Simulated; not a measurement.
# From PBE to G0W0: InSe (layers cut from the bulk crystal)

Aim: the quasiparticle gap of InSe (layers cut from the bulk crystal), starting from PBE.

Calculated with an electronic-structure code; PBE, then G0W0 on it, plane waves, PAW.

This is a report of a sequence of runs, with most program output left out.

### Step 1. The starting structure

The cell holds 8 atoms: 4 Se and 4 In. Its edges and angles: a = 4.047 Å, b = 4.047 Å, c = 55.900 Å, α = 90.0°, β = 90.0°, γ = 120.0°. It derives from InSe. Regions: layer 1, 4 atoms (2 Se and 2 In); layer 2, 4 atoms (2 Se and 2 In). Vacuum lies along c.

The start is a generated structure, not a measured one. At the settings of the band run the largest force is still 0.08 eV/Å. The default PAW set here is soft_2. Its files were made with PBE. The Coulomb interaction is cut off across the vacuum.

### Step 2. Relaxation

Gaps follow bond lengths, so the structure is brought to rest first.

This step: DFT, PBE-D3(BJ), plane waves, PAW.

input.yaml

```yaml
crystal:
  lattice:
    - [4.0473293151, 0.0, 0.0]
    - [-2.0236646575, 3.5050900044, 0.0]
    - [0.0, 0.0, 55.9]
  atoms:
    - { symbol: Se, position: [0.33333333, 0.66666666, 0.3717922884] }
    - { symbol: In, position: [0.66666667, 0.33333334, 0.3942716157] }
    - { symbol: In, position: [0.66666667, 0.33333334, 0.4442557998] }
    - { symbol: Se, position: [0.33333333, 0.66666666, 0.4667351272] }
    - { symbol: Se, position: [0.66666667, 0.33333334, 0.5332546737] }
    - { symbol: In, position: [0.0, 0.0, 0.5557380696] }
    - { symbol: In, position: [0.0, 0.0, 0.6057243157] }
    - { symbol: Se, position: [0.66666667, 0.33333334, 0.6282077116] }
  periodic: [true, true, false]
kpoints:
  mp_grid: { grid: [6, 6, 1] }
hamiltonian:
  xc: pbe
  dispersion: d3bj
scf:
  occupations: { method: fermi_dirac, width: 0.02 }
relax:
  f_tol: 0.01
  max_steps: 100
  cell: {}
```

Command:

```
$ dft run input.yaml --threads 3 --pin off --max-ram 92160MiB --backend cuda --events-out ev --progress --plain --runs-dir out --devices 1 --max-vram 13GiB
```

Wall time 28 s (1 × NVIDIA H100 80GB HBM3 (shared by 6 runs) with 3 threads of AMD EPYC 7R13 (Zen 3), shared host); peak memory 1.2 GiB; 27 s of CPU time.

The steps of the relaxation:

```csv
step,energy less that of the first step (eV),largest force component (eV/Å),volume (Å³)
1,0.0000,0.2459,793.01
2,-0.0141,0.2942,782.60
3,-0.0650,0.0610,784.77
4,-0.0694,0.0750,785.15
5,-0.0728,0.0123,791.49
6,-0.0741,0.0032,788.15
7,-0.0743,0.0023,787.51
8*,-0.0740,0.0023,787.51
```

Relaxation steps marked * repeat the geometry before them on a plane-wave basis chosen anew for their cell, so energy and pressure can jump there.

Forces are held to the 6 operations that the run works with; a distortion that breaks them can't arise in this run.

```csv
cell as run,before,after,change
a (Å),4.047,4.033,-0.3 %
b (Å),4.047,4.033,-0.3 %
```

The atoms that moved most (Å, along periodic axes as changes of fractional coordinates times the final cell, across vacuum about the mean position):

```csv
atom,dx,dy,dz,length
Se4,0.000,0.000,0.384,0.384
Se5,0.000,0.000,-0.383,0.383
In6,0.000,0.000,-0.354,0.354
In3,0.000,0.000,0.354,0.354
In7,0.000,0.000,-0.354,0.354
In2,0.000,0.000,0.353,0.353
Se8,0.000,0.000,-0.320,0.320
Se1,0.000,0.000,0.319,0.319
```

### Step 3. Bands along the symmetry lines

The cheap functional maps the bands first; the places of the edges decide which points the dearer methods must see.

This step: DFT, PBE, plane waves, PAW.

The cell differs from the one that the last finished run ended in (c 55.900 → 50.600 Å).

input.yaml

```yaml
crystal:
  lattice:
    - [4.0332661517, 0.0, 0.0]
    - [-2.0166330758, 3.4929109476, 0.0]
    - [0.0, 0.0, 50.6]
  atoms:
    - { symbol: Se, position: [0.3333333333, 0.6666666667, 0.3646777383] }
    - { symbol: In, position: [0.6666666667, 0.3333333333, 0.3901887342] }
    - { symbol: In, position: [0.6666666667, 0.3333333333, 0.4454208876] }
    - { symbol: Se, position: [0.3333333333, 0.6666666667, 0.4708554273] }
    - { symbol: Se, position: [0.6666666667, 0.3333333333, 0.5291778991] }
    - { symbol: In, position: [0.0, 0.0, 0.5545785117] }
    - { symbol: In, position: [0.0, 0.0, 0.6098095269] }
    - { symbol: Se, position: [0.6666666667, 0.3333333333, 0.6353222617] }
  periodic: [true, true, false]
kpoints:
  mp_grid: { grid: [6, 6, 1] }
  band_path:
    path:
      - [0, 0, 0]
      - [0.5, 0, 0]
      - [0.3333333333333, 0.3333333333333, 0]
      - [0, 0, 0]
    npoints: 10
hamiltonian:
  xc: pbe
scf:
  occupations: { method: fermi_dirac, width: 0.02 }
  n_extra_bands: 6
output:
  eigenvalues: true
  forces: true
  stress: true
  write_density: true
  write_potential: true
  elf: true
  volumetric_format: npy
```

It took 7.1 s on 1 × NVIDIA H100 80GB HBM3 (shared by 6 runs) with 3 threads; peak memory 1.3 GiB.

This step gave:

- filled bands: 58
- gap: 1.031 eV
- valence top at: k = (0.067, 0.067, 0.000)
- conduction bottom at: Γ
- least direct gap: 1.097 eV
- cell height: 50.60 Å
- thickness between outer atoms: 13.69 Å
- ionisation potential (top face): 5.627 eV
- electron affinity (top face): 4.597 eV

The gap is indirect, with the least direct gap 0.07 eV higher.

Electronic bands along the path, in eV, zero at the top of the highest nominally filled band:

```csv
point,band 55,band 56,band 57,band 58,band 59,band 60,band 61,band 62
Γ,-0.78,-0.73,-0.73,-0.07,1.03,1.74,2.46,2.53
halfway,-1.31,-1.20,-0.54,-0.29,2.25,2.40,2.52,2.76
M,-1.75,-1.62,-1.31,-1.19,1.70,1.78,2.10,2.24
halfway,-1.84,-1.65,-1.26,-1.21,2.18,2.30,2.42,2.60
K,-1.76,-1.63,-1.44,-1.28,2.13,2.22,2.73,2.76
halfway,-1.70,-1.62,-0.53,-0.40,2.57,2.71,2.94,3.01
Γ,-0.78,-0.73,-0.73,-0.07,1.03,1.74,2.46,2.53
```

ELF in the ca plane at fractional y = 0.333, with atoms of In and Se within 0.2 Å of it. It is the smooth field of the valence electrons, not physical close to the nuclei.

Values, 6 rows by 16 columns, each cell a mean:
```
0.00 0.00 0.00 0.00 0.00 0.02 0.15 0.31 0.22 0.29 0.42 0.23 0.27 0.20 0.30 0.76
0.00 0.00 0.00 0.00 0.00 0.00 0.02 0.16 0.10 0.18 0.38 0.06 0.19 0.07 0.56 0.59
0.00 0.00 0.00 0.00 0.00 0.00 0.04 0.17 0.14 0.22 0.40 0.11 0.20 0.08 0.51 0.67
0.00 0.00 0.00 0.00 0.00 0.04 0.25 0.43 0.26 0.28 0.38 0.24 0.36 0.30 0.21 0.69
0.00 0.00 0.00 0.00 0.01 0.14 0.55 0.67 0.44 0.12 0.08 0.24 0.62 0.61 0.09 0.15
0.00 0.00 0.00 0.00 0.01 0.12 0.50 0.65 0.40 0.16 0.15 0.24 0.58 0.56 0.09 0.28
```
Columns run along c (16.0 Å, from fractional 0.22 to 0.54 of the cell), rows up along a (4.0 Å). Atoms in or near the plane, at fractional coordinates: In at (0.39, 0.67), In at (0.45, 0.67), Se at (0.53, 0.67).

Electrostatic potential energy in the ca plane at fractional y = 0.333, with atoms of In and Se within 0.2 Å of it. With pseudopotentials it is smooth inside the atoms' cores, unlike the true potential.

Ten even steps from '0' (-46 eV) to '9' (0 eV), each cell a mean:
```
99999999999999999999988767899876678999999987
99999999999999999999985213688741147899999754
99999999999999999999861000378510005899998556
99999999999999999999861000278400004899998567
99999999999999999999872000488510015899998556
99999999999999999999985324788752257899999754
99999999999999999999988777899887788999999987
99999999999999999999888889999998888899999999
99999999999999999998889999999999998889999999
99999999999999999999889999999999998889999999
99999999999999999999988888999998888899999999
```
Columns run along c (16.0 Å, from fractional 0.22 to 0.54 of the cell; values clipped at the 3rd and 97th percentile), rows up along a (4.0 Å). Atoms in or near the plane, at fractional coordinates: In at (0.39, 0.67), In at (0.45, 0.67), Se at (0.53, 0.67).

### Step 4. The quasiparticle correction

Now the one-shot GW correction: screening in the RPA, then the self-energy of the levels asked for.

This step: G0W0 on PBE, plane waves, PAW.

input.yaml, the sections that differ from step 3:

```yaml
kpoints:
  mp_grid: { grid: [6, 6, 1] }
scf:
  occupations: { method: fixed }
  convergence: { dr2_threshold: 1.0e-10 }
gw:
  n_empty_bands: 947
  ecut_chi: 70.0
  qp_bands: [v2, c2]
  qp_kpoints: band_edges
  screening: { model: contour_deformation }
# crystal, hamiltonian: as in step 3
# output: removed
```

It took 86 s on 1 × NVIDIA H100 80GB HBM3 (shared by 6 runs) with 3 threads; peak memory 4.2 GiB.

Numbers from this step:

| Property | Result |
| --- | --- |
| bands summed | 1005 |
| plane waves in the screening matrix | 951 |
| q-points in the mesh | 36 |
| G0W0 gap on the mesh | 1.884 eV |
| k of the valence top | 0, 0, 0 |
| k of the conduction bottom | 0, 0, 0 |
| starting gap on the mesh | 1.083 eV |
| Z at the valence top | 0.7490 |
| Z at the conduction bottom | 0.7741 |
| least direct G0W0 gap on the computed points | 1.884 eV |

The gap on the mesh goes from 1.08 eV to 1.88 eV, a correction of +0.80 eV. Between the two edge states, bare exchange in place of the xc potential would open the gap by 4.57 eV, and correlation takes back 3.78 eV. The start differs from the 1.03 eV found before because this mesh misses an edge.

Limits: finite bands, cutoff and mesh; coarse mesh for a sheet; no spin-orbit coupling. v1 is the top filled band, c1 the lowest empty one. The levels before and after the correction (eV, zero at the valence-band top of each column):

```csv
,conduction bottom,valence top
Kohn-Sham,1.08,0.00
G0W0,1.88,0.00
```

```csv
,level,occupation,energy (eV)
Kohn-Sham,Γ v2,2,-0.678
Kohn-Sham,Γ v1,2,-0.014
Kohn-Sham,Γ c1,0,1.083
Kohn-Sham,Γ c2,0,1.796
G0W0,Γ v2,2,-0.726
G0W0,Γ v1,2,0.000
G0W0,Γ c1,0,1.884
G0W0,Γ c2,0,2.711
```

The parts of the quasiparticle energy at the two band edges (eV; QP = start + Σx + Σc − Vxc):

```csv
run,edge,start,Σx,Σc,Vxc,Z,QP
G0W0,valence top,-5.69,-15.30,1.03,-13.83,0.75,-6.13
G0W0,conduction bottom,-4.59,-10.38,-2.75,-13.49,0.77,-4.24
```

The mesh misses an edge: the PBE gap is 1.08 eV on it and 1.03 eV over path and its own mesh together. Taking the shift of +0.80 eV as rigid gives 1.83 eV for the zone.

### Step 5. Spin-orbit coupling

Spin-orbit coupling can split or shift the edges; a non-collinear run measures by how much.

This step: DFT, PBE with spin-orbit coupling, plane waves, PAW.

input.yaml, the sections that differ from step 4:

```yaml
kpoints:
  mp_grid: { grid: [6, 6, 1] }
  band_path:
    path:
      - [0.0, 0.0, 0.0]
      - [0.5, 0.0, 0.0]
      - [0.3333333333, 0.3333333333, 0.0]
      - [0.0666666667, 0.0666666667, 0.0]
    npoints: 1
scf:
  occupations: { method: fermi_dirac, width: 0.02 }
  n_extra_bands: 12
magnetization:
  noncollinear: true
  spin_orbit: true
output:
  eigenvalues: true
  forces: true
  stress: true
# crystal, hamiltonian: as in step 4
# gw: removed
```

The job ended after 8.9 s (1 × NVIDIA H100 80GB HBM3 (shared by 6 runs) with 3 threads; peak memory 1.4 GiB).

This step gave:

| Property | Result |
| --- | --- |
| gap | 1.014 eV |
| valence top at | k = (0.067, 0.067, 0.000) |
| conduction bottom at | Γ |
| least direct gap | 1.063 eV |
| cell height | 50.60 Å |
| thickness between outer atoms | 13.69 Å |
| ionisation potential (top face) | 5.601 eV |
| electron affinity (top face) | 4.587 eV |

The gap stands −0.02 eV against PBE.

With spin-orbit coupling the PBE gap goes from 1.031 eV to 1.014 eV, a change of −0.017 eV, read at the same corners and edge points and on the mesh. Added to the G0W0 gap, 1.832 eV (1.884 eV on the mesh, less 0.052 eV for edges off it), it gives 1.815 eV.

### Step 6. Results

| Quantity | Value |
| --- | --- |
| PBE gap | 1.03 eV, indirect |
| G0W0 gap on the mesh | 1.88 eV, from k = Γ to k = Γ |
| G0W0 gap over the zone (rigid shift) | 1.83 eV |
| with the spin-orbit change | 1.81 eV |
| GW settings | 6×6×1 mesh, 947 empty bands, screening to 70 eV |
| known limits | not at the basis limit; coarse mesh for a sheet |

G0W0 changes the gap by +0.80 eV, from 1.08 eV to 1.88 eV on the mesh. The two states that bound the G0W0 gap shift by −0.44 and +0.35 eV on the run's own scale; in a sheet such absolute shifts are far from their band limit. Z is 0.75 and 0.77 at the edges, as usual for well-defined quasiparticles. The GW step took 86 s, about 12 times the 7.1 s of the PBE step. The run is at finite bands, cutoff and mesh; with a second rung (437 bands and 38 eV gave 1.87 eV, 1005 bands and 70 eV 1.88 eV), a line in one over the bands estimates the limit at 1.89 eV on this mesh. The mesh in the plane is coarse for a sheet; gap and any exciton binding can still move on denser ones.

[Paths, hosts, dates, memory and timing lines, banners, echoed tables and standing remarks are left out of the program output.]

[Logs are printed without paths, hosts, clocks, repeated set-up lines and the standing remarks that a program may print on its own settings, such as how far it seeks lower states.]

[Runs of the session that timed out or met a known fault of the program may be left out.]

[Cells called generated may have been cut or substituted from an entry of the Crystallography Open Database or the Materials Project.]

[Hosts, paths, dates, database ids (printed as entryN), source tags and the programs' standing remarks are cut or masked in the printed files.]
